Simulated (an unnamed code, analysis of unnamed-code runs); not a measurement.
## F_O in SiO2 (P3_121), charge 0

How does the lattice of SiO2 (P3_121) respond to F_O at charge 0, and which states lie at the filling edge? The model is a cell of 72 host atoms with 1 O taken out and 1 F put in.

Method: plane-wave PAW DFT, PBE; relaxation and single points of a defect supercell, in the unnamed code.

### Step 1. The structure

The cell holds 72 atoms: 24 Si, 47 O and 1 F. Its edges and angles: a = 10.042 Å, b = 10.042 Å, c = 11.019 Å, α = 90.0°, β = 90.0°, γ = 120.0°. It derives from SiO2 (space group P3_121). Nearest the centre at fractional (0.293, 0.421, 0.564): F14 at 0.00 Å, Si10 at 1.63 Å, Si30 at 1.63 Å, O9 at 2.63 Å, O35 at 2.65 Å, O34 at 2.65 Å, O16 at 2.65 Å, O4 at 2.68 Å.

As a file:

```xyz
72
Lattice="10.0416 0.0000 0.0000 -5.0208 8.6963 0.0000 0.0000 0.0000 11.0185" Properties=species:S:1:pos:R:3 pbc="T T T"
Si    1.3143    2.2764    0.0000
Si   -1.1961    2.0718    3.6728
Si    2.3923    0.0000    1.8364
O     0.2443    1.8021    4.3769
O     0.8276    3.6586    0.7041
O    -1.0719    3.2356    2.5405
O     1.4385    1.1126    1.1323
O     3.3380    0.6895    2.9687
O     2.7547    2.5461    4.8051
Si    1.3143    2.2764    5.5093
Si   -1.1961    2.0718    9.1821
Si    2.3923    0.0000    7.3457
O     0.2443    1.8021    9.8862
F     0.8276    3.6586    6.2134
O    -1.0719    3.2356    8.0498
O     1.4385    1.1126    6.6416
O     3.3380    0.6895    8.4780
O     2.7547    2.5461   10.3144
Si   -1.1961    6.6245    0.0000
Si   -3.7065    6.4199    3.6728
Si   -0.1181    4.3481    1.8364
O    -2.2661    6.1502    4.3769
O    -1.6828    8.0068    0.7041
O    -3.5823    7.5837    2.5405
O    -1.0719    5.4607    1.1323
O     0.8276    5.0376    2.9687
O     0.2443    6.8942    4.8051
Si   -1.1961    6.6245    5.5093
Si   -3.7065    6.4199    9.1821
Si   -0.1181    4.3481    7.3457
O    -2.2661    6.1502    9.8862
O    -1.6828    8.0068    6.2134
O    -3.5823    7.5837    8.0498
O    -1.0719    5.4607    6.6416
O     0.8276    5.0376    8.4780
O     0.2443    6.8942   10.3144
Si    6.3351    2.2764    0.0000
Si    3.8247    2.0718    3.6728
Si    7.4131    0.0000    1.8364
O     5.2651    1.8021    4.3769
O     5.8484    3.6586    0.7041
O     3.9489    3.2356    2.5405
O     6.4593    1.1126    1.1323
O     8.3588    0.6895    2.9687
O     7.7755    2.5461    4.8051
Si    6.3351    2.2764    5.5093
Si    3.8247    2.0718    9.1821
Si    7.4131    0.0000    7.3457
O     5.2651    1.8021    9.8862
O     5.8484    3.6586    6.2134
O     3.9489    3.2356    8.0498
O     6.4593    1.1126    6.6416
O     8.3588    0.6895    8.4780
O     7.7755    2.5461   10.3144
Si    3.8247    6.6245    0.0000
Si    1.3143    6.4199    3.6728
Si    4.9027    4.3481    1.8364
O     2.7547    6.1502    4.3769
O     3.3380    8.0068    0.7041
O     1.4385    7.5837    2.5405
O     3.9489    5.4607    1.1323
O     5.8484    5.0376    2.9687
O     5.2651    6.8942    4.8051
Si    3.8247    6.6245    5.5093
Si    1.3143    6.4199    9.1821
Si    4.9027    4.3481    7.3457
O     2.7547    6.1502    9.8862
O     3.3380    8.0068    6.2134
O     1.4385    7.5837    8.0498
O     3.9489    5.4607    6.6416
O     5.8484    5.0376    8.4780
O     5.2651    6.8942   10.3144
```

The host's dielectric constants go in as inputs: (2.49, 2.49, 2.52) for the electrons alone, (4.64, 4.64, 4.86) with the ions, computed on the host (DFPT, PBEsol, on the r2SCAN cell), and a cell off the functional's own equilibrium shifts the ionic part.

The cell's shortest repeat is 10.0 Å.

The total moment is held at 1 μB.

### Step 2. Relaxation, PBE

Each atom starts 0.05 Å or so off its site in a random direction. Forces are taken at the zone centre alone. The electron count is odd, so at least one spin is unpaired; this run locks the moment at 1 μB.

q0_M1.relax_smeared/input.yaml

```yaml
crystal:
  lattice:
    - [5.02080606, 0.0, 0.0]
    - [-2.51040303, 4.34814559, 0.0]
    - [0.0, 0.0, 5.50925012]
  atoms:
    - { symbol: Si, position: [0.52352922, 0.52352922, 0.0] }
    - { symbol: Si, position: [0.0, 0.47647078, 0.66666667] }
    - { symbol: Si, position: [0.47647078, 0.0, 0.33333333] }
    - { symbol: O, position: [0.2558748, 0.41444797, 0.79447018] }
    - { symbol: O, position: [0.58555203, 0.84142683, 0.12780351] }
    - { symbol: O, position: [0.15857317, 0.7441252, 0.46113685] }
    - { symbol: O, position: [0.41444797, 0.2558748, 0.20552982] }
    - { symbol: O, position: [0.7441252, 0.15857317, 0.53886315] }
    - { symbol: O, position: [0.84142683, 0.58555203, 0.87219649] }
  supercell: [2, 2, 2]
  defects: [{ substitution: { at: 13, symbol: F } }]
basis:
  ecutwfc: 420
  xc_grid: 2
hamiltonian:
  xc: pbe
  pseudopotentials: { kind: paw, paw: { folder: soft_1 } }
kpoints:
  mp_grid: { grid: [1, 1, 1] }
magnetization:
  spin_polarized: true
  initial_magnetization: 1
  spin_locking: { lock_magnetization: hard }
scf:
  occupations: { method: fermi_dirac, width: 0.01 }
  max_iter: 80
output:
  forces: true
  charged_corrections: { epsilon: [2.49, 2.49, 2.52], static_epsilon: [4.64, 4.64, 4.86] }
relax:
  f_tol: 0.01
  max_steps: 80
  random_displacement: { amplitude: 0.05, seed: 3007 }
checkpoint:
  write: "../q0_M1.relax_smeared.run"
  compress: false
  write_wavefunctions: true
  write_every: 100000
```

Run with:

```sh
$ dft run input.yaml --threads 4 --pin off --max-ram 7536MiB --backend cpu --events-out ev --progress --plain --runs-dir out
```

Numbers of over 12 decimals in the logs are rounded to 6 here.

Output:

```text
[... repeated set-up lines and file paths are left out, and long positions are rounded to six places ...]
Engine: dft, aarch64-unknown-linux-gnu
Pseudopotentials: kind: paw
Pseudopotential: Si, paw, valence charge 4, recommended cutoff 420 eV (normal), soft_1/Si.paw
Pseudopotential: O, paw, valence charge 6, recommended cutoff 420 eV (normal), soft_1/O.paw
Pseudopotential: F, paw, valence charge 7, recommended cutoff 420 eV (normal), soft_1/F.paw
Functional definition: PBE
  parameter kappa = 0.804
  parameter beta = 0.066725
  exchange = pbe_x(kappa = kappa, mu = beta*pi^2/3)
  correlation = pbe_c(beta = beta)
Crystal: 72 atoms, lattice volume = 962.188 Å³
Basis set: ecut = 420 eV, 18793 PW (Γ), exchange–correlation on 144×144×150 points (8 copies of the dense FFT grid, shifted against one another)
Bands: 265, of which v1, the nominal top of the filled ones, is band 193 counted from 1 (192 counted from 0)
Symmetry: 1 space group operations
k-points: 1
Non-local potential: Si, projectors of the file, l = 0: 2, l = 1: 2, l = 2: 1
Non-local potential: O, projectors of the file, l = 0: 2, l = 1: 2, l = 2: 1
Non-local potential: F, projectors of the file, l = 0: 2, l = 1: 2, l = 2: 1
PAW form: soft (Blöchl's): semilocal exchange-correlation on the pseudo side does not see the compensation charge
PAW one-centre angular grid: Si, 110 points (default); XC on 64 Gauss nodes
PAW one-centre angular grid: O, 110 points (default); XC on 64 Gauss nodes
PAW one-centre angular grid: F, 110 points (default); XC on 64 Gauss nodes
Initial density: superposition of atomic densities (chi_scale 0.1, normalization cell, long waves kept (reshape's long-wave potential 0.31 eV rms))
Starting moments: Σ|m| = 1 μB on 72 of 72 sites
Initial wavefunctions: pseudopotential atomic-orbital guess
Functional: x = pbe(κ = 0.804, μ = 0.219515), c = pbe(β = 0.066725)
SCF iter   1: F=—  HF=-42857.810438 eV  |F-HF|=—  |Δ(HF+E_count)|=         —  Δρ=6.68e-2 (↑6.59e-2 ↓6.68e-2)  dr2=1.64e2  dr2_m=4.12e-3  M=1.000 μB ∫|m|=1.002 μB  β_m=0.30  ethr=3.10e-3  ⟨swp⟩=6.0  Hψ=2364  notcnv=0  defer=58
preconditioner: auto → Resta (q_TF=auto, 2.342 Å⁻¹)  ε∞=3.1  [insulator: Δε(μ)=1.650 eV  Ē_g=14.109 eV  σ=0.010 eV  W_gap=1.00  n_scr=212 (ndim 8)  ℏωp=20.4 eV  f_vac=0.015  D(μ)=0.00/eV (n_scr^D=0)  ε∞_Penn≈3.1]
spin=Collinear: Resta preconditioning applied to the charge; magnetization (m = ρ↑ − ρ↓) channel mixes plain (no charge-response kernel on spin).
SCF iter   2: F=—  HF=-42820.024112 eV  |F-HF|=—  |Δ(HF+E_count)|=    3.78e1  Δρ=3.00e-2 (↑2.92e-2 ↓3.00e-2)  dr2=3.79e1  dr2_m=2.32e-3  M=1.000 μB ∫|m|=1.006 μB  β_m=0.42  ethr=3.10e-3  ⟨swp⟩=3.0  Hψ=1017  notcnv=0  defer=134
SCF iter   3: F=—  HF=-42811.150847 eV  |F-HF|=—  |Δ(HF+E_count)|=    8.87e0  Δρ=1.28e-2 (↑1.27e-2 ↓1.28e-2)  dr2=3.60e0  dr2_m=1.08e-2  M=1.000 μB ∫|m|=1.022 μB  β_m=0.64  ethr=3.10e-3  ⟨swp⟩=4.0  Hψ=989  notcnv=0  defer=134
SCF iter   4: F=—  HF=-42811.010651 eV  |F-HF|=—  |Δ(HF+E_count)|=   1.40e-1  Δρ=3.46e-3 (↑3.46e-3 ↓3.15e-3)  dr2=2.83e-1  dr2_m=3.50e-3  M=1.000 μB ∫|m|=1.039 μB  β_m=0.64  ethr=9.35e-4  ⟨swp⟩=5.0  Hψ=935  notcnv=0  defer=134
SCF iter   5: F=—  HF=-42811.031625 eV  |F-HF|=—  |Δ(HF+E_count)|=   2.10e-2  Δρ=9.32e-4 (↑9.32e-4 ↓9.03e-4)  dr2=2.61e-2  dr2_m=2.11e-4  M=1.000 μB ∫|m|=1.046 μB  β_m=0.67  ethr=7.35e-5  ⟨swp⟩=5.5  Hψ=1106  notcnv=0  defer=134
SCF iter   6: F=—  HF=-42811.054309 eV  |F-HF|=—  |Δ(HF+E_count)|=   2.27e-2  Δρ=3.37e-4 (↑3.37e-4 ↓3.08e-4)  dr2=3.62e-3  dr2_m=2.74e-5  M=1.000 μB ∫|m|=1.046 μB  β_m=0.84  ethr=6.78e-6  ⟨swp⟩=4.5  Hψ=812  notcnv=0  defer=134
SCF iter   7: F=—  HF=-42811.060444 eV  |F-HF|=—  |Δ(HF+E_count)|=   6.14e-3  Δρ=9.53e-5 (↑9.09e-5 ↓9.53e-5)  dr2=2.61e-4  dr2_m=8.81e-7  M=1.000 μB ∫|m|=1.046 μB  β_m=0.82  ethr=9.39e-7  ⟨swp⟩=4.0  Hψ=912  notcnv=0  defer=134
SCF iter   8: F=—  HF=-42811.060024 eV  |F-HF|=—  |Δ(HF+E_count)|=   4.20e-4  Δρ=5.80e-5 (↑5.80e-5 ↓5.39e-5)  dr2=8.94e-5  dr2_m=4.81e-7  M=1.000 μB ∫|m|=1.046 μB  β_m=0.74  ethr=6.79e-8  ⟨swp⟩=2.5  Hψ=854  notcnv=0  defer=134
SCF iter   9: F=—  HF=-42811.060048 eV  |F-HF|=—  |Δ(HF+E_count)|=   2.39e-5  Δρ=1.70e-5 (↑1.70e-5 ↓1.50e-5)  dr2=8.54e-6  dr2_m=5.63e-8  M=1.000 μB ∫|m|=1.046 μB  β_m=0.87  ethr=2.32e-8  ⟨swp⟩=2.0  Hψ=679  notcnv=0  defer=134
SCF iter  10: F=-42811.060056 eV  HF=-42811.060056 eV  |F-HF|=9.85e-8  |Δ(HF+E_count)|=   8.12e-6  Δρ=5.50e-6 (↑5.50e-6 ↓5.43e-6)  dr2=8.75e-7  dr2_m=8.21e-10  M=1.000 μB ∫|m|=1.046 μB  ethr=6.49e-10  ⟨swp⟩=4.5  Hψ=1592  notcnv=0
SCF 1 converged in 10 iterations: F = -42811.060056 eV  dr2 = 8.75e-7
  greatest PAW one-centre occupation: 0.950 electrons in one spin orbital (limit 2), on the F atom at site 13 (counted from 0), in its partial waves of l = 0
relax step   1: F+E_penalty+E_count = -42811.06005578 eV  Δ(F+E_penalty+E_count) = +0.000e0 eV  max|allowed force component| = 5.441e0 eV/Å  Δτ_max = 0.0000 Å  (10 SCF iters, dr2 threshold 2.50e-6 eV, accepted)
[... the SCF cycles and remarks between the steps are left out from here to the last step ...]
relax step   2: F+E_penalty+E_count = -42813.20152970 eV  Δ(F+E_penalty+E_count) = -2.141e0 eV  max|allowed force component| = 3.538e0 eV/Å  Δτ_max = 0.0737 Å  (6 SCF iters, dr2 threshold 1.00e-4 eV, accepted)
relax step   3: F+E_penalty+E_count = -42815.03641102 eV  Δ(F+E_penalty+E_count) = -1.835e0 eV  max|allowed force component| = 5.863e-1 eV/Å  Δτ_max = 0.2000 Å  (7 SCF iters, dr2 threshold 1.00e-4 eV, accepted)
relax step   4: F+E_penalty+E_count = -42815.10139886 eV  Δ(F+E_penalty+E_count) = -6.499e-2 eV  max|allowed force component| = 5.615e-1 eV/Å  Δτ_max = 0.1370 Å  (8 SCF iters, dr2 threshold 2.15e-5 eV, accepted)
relax step   5: F+E_penalty+E_count = -42815.27692442 eV  Δ(F+E_penalty+E_count) = -1.755e-1 eV  max|allowed force component| = 1.049e0 eV/Å  Δτ_max = 0.1820 Å  (8 SCF iters, dr2 threshold 1.97e-5 eV, accepted)
relax step   6: F+E_penalty+E_count = -42815.46127887 eV  Δ(F+E_penalty+E_count) = -1.844e-1 eV  max|allowed force component| = 6.507e-1 eV/Å  Δτ_max = 0.1975 Å  (6 SCF iters, dr2 threshold 1.00e-4 eV, accepted)
relax step   7: F+E_penalty+E_count = -42815.57959987 eV  Δ(F+E_penalty+E_count) = -1.183e-1 eV  max|allowed force component| = 1.231e0 eV/Å  Δτ_max = 0.1919 Å  (6 SCF iters, dr2 threshold 1.00e-4 eV, accepted)
relax step   8: F+E_penalty+E_count = -42815.78391529 eV  Δ(F+E_penalty+E_count) = -2.043e-1 eV  max|allowed force component| = 2.073e-1 eV/Å  Δτ_max = 0.2000 Å  (6 SCF iters, dr2 threshold 1.00e-4 eV, accepted)
relax step   9: F+E_penalty+E_count = -42815.84637079 eV  Δ(F+E_penalty+E_count) = -6.246e-2 eV  max|allowed force component| = 2.266e-1 eV/Å  Δτ_max = 0.2000 Å  (8 SCF iters, dr2 threshold 2.69e-6 eV, accepted)
relax step  10: F+E_penalty+E_count = -42815.86025568 eV  Δ(F+E_penalty+E_count) = -1.388e-2 eV  max|allowed force component| = 2.032e-1 eV/Å  Δτ_max = 0.1470 Å  (8 SCF iters, dr2 threshold 3.21e-6 eV, accepted)
relax step  11: F+E_penalty+E_count = -42815.87286465 eV  Δ(F+E_penalty+E_count) = -1.261e-2 eV  max|allowed force component| = 8.480e-2 eV/Å  Δτ_max = 0.0804 Å  (6 SCF iters, dr2 threshold 3.32e-5 eV, accepted)
relax step  12: F+E_penalty+E_count = -42815.87439663 eV  Δ(F+E_penalty+E_count) = -1.532e-3 eV  max|allowed force component| = 5.595e-2 eV/Å  Δτ_max = 0.0405 Å  (6 SCF iters, dr2 threshold 1.25e-6 eV, accepted)
relax step  13: F+E_penalty+E_count = -42815.87462141 eV  Δ(F+E_penalty+E_count) = -2.248e-4 eV  max|allowed force component| = 3.413e-2 eV/Å  Δτ_max = 0.0149 Å  (6 SCF iters, dr2 threshold 5.45e-7 eV, accepted)
relax step  14: F+E_penalty+E_count = -42815.87474854 eV  Δ(F+E_penalty+E_count) = -1.271e-4 eV  max|allowed force component| = 9.791e-3 eV/Å  Δτ_max = 0.0089 Å  (6 SCF iters, dr2 threshold 4.33e-7 eV, accepted)
iter 1 solved again at ethr=3.07e-11 eV; its pass at ethr=3.10e-3 eV (dr2=1.18e-7 eV) is discarded
SCF iter   1: F=—  HF=-42815.874749 eV  |F-HF|=—  |Δ(HF+E_count)|=         —  Δρ=2.05e-6 (↑2.05e-6 ↓1.91e-6)  dr2=1.18e-7  dr2_m=4.40e-10  M=1.000 μB ∫|m|=1.036 μB  β_m=0.30  ethr=3.07e-11  ⟨swp⟩=1.0  Hψ=1472  notcnv=0  defer=132
SCF iter   2: F=-42815.874749 eV  HF=-42815.874749 eV  |F-HF|=4.00e-9  |Δ(HF+E_count)|=   1.69e-8  Δρ=1.03e-6 (↑1.03e-6 ↓9.49e-7)  dr2=3.19e-8  dr2_m=2.21e-10  M=1.000 μB ∫|m|=1.036 μB  ethr=2.60e-11  ⟨swp⟩=2.0  Hψ=1576  notcnv=0
SCF 15 converged in 2 iterations: F = -42815.874749 eV  dr2 = 3.19e-8
relax step  15: F+E_penalty+E_count = -42815.87474858 eV  Δ(F+E_penalty+E_count) = -4.433e-8 eV  max|allowed force component| = 9.830e-3 eV/Å  Δτ_max = 0.0000 Å  (2 SCF iters, accepted)
NSCF: frozen V_eff on 1 k-points
the band table was solved once a step of the walk had ended and its energy, with any forces and stress, was formed, with the checks that follow a solve (2513 applications of the Hamiltonian). They found nothing against the state; [...]
SCF converged after 2 iterations
Magnetization: 1.0000 μB (193.0000 up, 192.0000 down)
Absolute magnetization: 1.0376 μB (∫|ρ↑−ρ↓|, with the PAW one-centre terms)
Spin contamination: 0.0019 ħ² per cell (⟨S²⟩ above its minimum at these occupations)
Per-site moments (μB) at R_I (Å): [(4.710184368298868e-6, 0.671048), (3.99077126978067e-5, 0.670975), (3.426368428588034e-5, 0.666795), [... 69 left out ...]
Free energy (F): -42815.874749 eV
Harris-Foulkes:  -42815.874749 eV  (|F-HF|=4.00e-9)
Internal energy: -42815.874749 eV  (E = F + TS)
E sigma→0 (E₀):  -42815.874749 eV
Fermi energy:    5.900868 (↑ 6.440591, ↓ 4.353256) eV
--- Per-component energies (eV) ---
  E_band       = -1850.111040
  E_kinetic    = 9332.498193
  E_local      = -24473.724723  (includes V_loc(G=0)·N_el)
  E_nonlocal   = 3067.939085
  E_hartree    = 9004.775600
  E_xc         = -4820.445665
  E_vxc        = -5570.749806  (∫ρ·V_xc dr)
  E_paw        = -20183.829486  (= ΣΔE_a)
  E_vpaw       = -2215.664664  (= ΣTr[D̂ρ^β])
  E_aug_tail   = 0.039872  (compensation charges beyond the density's cutoff)
  E_ewald      = -14743.127625
  E_smearing   = -0.000000  (= −TS)
  E_closure    = 0.000000  (closes the sum)
  Σ components = -42815.874749   (vs F -42815.874749, Δ=0.00e0)
--- Forces (eV/Å), atoms counted from 1 ---
  atom   1  Si    -0.00046865     0.00055176     0.00038595
  atom   2  Si    -0.00174239    -0.00062566    -0.00261174
  [... 1 atom left out ...]
  atom   4  O     -0.00057274     0.00229108     0.00363029
  [... 4 atoms left out ...]
  atom   9  O     -0.00197132     0.00074335     0.00095411
  atom  10  Si     0.00363375    -0.00284672    -0.00193701
  [... 3 atoms left out ...]
  atom  14  F     -0.00447743     0.00166350     0.00417363
  atom  15  O     -0.00075955    -0.00040609    -0.00415971
  atom  16  O     -0.00162619     0.00417152    -0.00132628
  [... 9 atoms left out ...]
  atom  26  O      0.00061061     0.00064070     0.00089291
  [... 3 atoms left out ...]
  atom  30  Si    -0.00272763     0.00926565     0.00983108
  [... 3 atoms left out ...]
  atom  34  O      0.00323786    -0.00638380    -0.00265281
  atom  35  O      0.00182908    -0.00524738    -0.00628730
  [... 37 atoms left out ...]
  max |Σ_I F_I| component: 9.56e-5 eV/Å
--- Band table (eV) ---
  k-point 0 ↑: bands = ["-20.6570", "-17.2415", "-16.8401", "-16.8175", [... 257 left out ...] "13.4697", "13.5385", "13.5938", "13.6802"]
  k-point 0 ↓: bands = ["-20.5735", "-17.2382", "-16.8349", "-16.8162", [... 257 left out ...] "13.4905", "13.5525", "13.5989", "13.6913"]
--- Relaxed structure (15 steps of the walk, 15 accepted, 0 SCFs on fresh bases) ---
  F+E_penalty+E_count = -42815.87474858 eV   max|allowed force component| = 9.830e-3 eV/Å
  atoms:
    - { symbol: Si, position: [0.264369, 0.268380, -0.001027] }
    - { symbol: Si, position: [0.005821, 0.237165, 0.332694] }
    [... 1 atom left out ...]
    - { symbol: O, position: [0.138125, 0.206001, 0.389532] }
    [... 4 atoms left out ...]
    - { symbol: O, position: [0.415715, 0.234549, 0.432931] }
    - { symbol: Si, position: [0.274629, 0.248453, 0.486590] }
    [... 3 atoms left out ...]
    - { symbol: F, position: [0.357511, 0.428855, 0.516737] }
    - { symbol: O, position: [0.057520, 0.388679, 0.755187] }
    - { symbol: O, position: [0.210331, 0.140657, 0.607016] }
    [... 9 atoms left out ...]
    - { symbol: O, position: [0.368001, 0.583136, 0.269744] }
    [... 3 atoms left out ...]
    - { symbol: Si, position: [0.214287, 0.500825, 0.677920] }
    [... 3 atoms left out ...]
    - { symbol: O, position: [0.194276, 0.638003, 0.613761] }
    - { symbol: O, position: [0.363112, 0.579853, 0.770710] }
    [... 37 atoms left out ...]
```

The job ended after 2.6 min (4 threads of Arm Neoverse V2, shared host; peak memory 1.7 GiB).

The steps of the relaxation:

| step | energy less that of the first step (eV) | largest force component (eV/Å) |
| --- | --- | --- |
| 1 | 0.0000 | 5.4413 |
| 2 | -2.1415 | 3.5377 |
| 3 | -3.9764 | 0.5863 |
| 4 | -4.0413 | 0.5615 |
| 5 | -4.2169 | 1.0494 |
| 6 | -4.4012 | 0.6507 |
| 7 | -4.5195 | 1.2308 |
| 8 | -4.7239 | 0.2073 |
| 9 | -4.7863 | 0.2266 |
| 10 | -4.8002 | 0.2032 |
| 11 | -4.8128 | 0.0848 |
| 12 | -4.8143 | 0.0559 |
| 13 | -4.8146 | 0.0341 |
| 14 | -4.8147 | 0.0098 |
| 15 | -4.8147 | 0.0098 |

The atoms that moved most (Å, from the sites as typed, ahead of the random displacement, the mean shift of all atoms taken out):

| atom | dx | dy | dz | length |
| --- | --- | --- | --- | --- |
| F14 | 0.614 | 0.077 | -0.514 | 0.804 |
| O9 | 0.247 | -0.500 | -0.029 | 0.558 |
| O15 | -0.297 | 0.151 | 0.277 | 0.433 |
| O8 | 0.288 | -0.034 | -0.297 | 0.415 |
| O40 | 0.261 | -0.049 | -0.160 | 0.310 |
| Si38 | 0.229 | -0.129 | -0.117 | 0.287 |
| Si30 | -0.240 | 0.013 | 0.130 | 0.273 |
| Si10 | 0.201 | -0.110 | -0.142 | 0.269 |

The largest force component ends at 0.0098 eV/Å, within the tolerance of 0.01 eV/Å. The energy fell by 4.81 eV, counted from the randomly displaced start.

Neighbours of F14 at the end:

| atom | distance (Å) |
| --- | --- |
| Si10 | 1.605 |
| O9 | 2.478 |
| Si30 | 2.605 |
| O4 | 2.626 |
| O16 | 2.697 |
| O58 | 3.039 |
| O26 | 3.107 |
| O70 | 3.129 |
| O35 | 3.170 |

Among the bonds that opened: Si30–F14 1.63 to 2.60 Å.

(Continued in part 2 of 2.)

[Logs are printed without paths, hosts, clocks, repeated set-up lines and the standing remarks that a program may print on its own settings, such as how far it seeks lower states.]

[Hosts, paths, dates, database ids (printed as entryN), source tags and the programs' standing remarks are cut or masked in the printed files.]

[A defect's name tells the site on which it was built; relaxed atoms can leave that site.]

[For some hosts the program warned that the k-mesh of the response run may be too coarse for force constants and the static dielectric constant; such warnings are not shown here.]
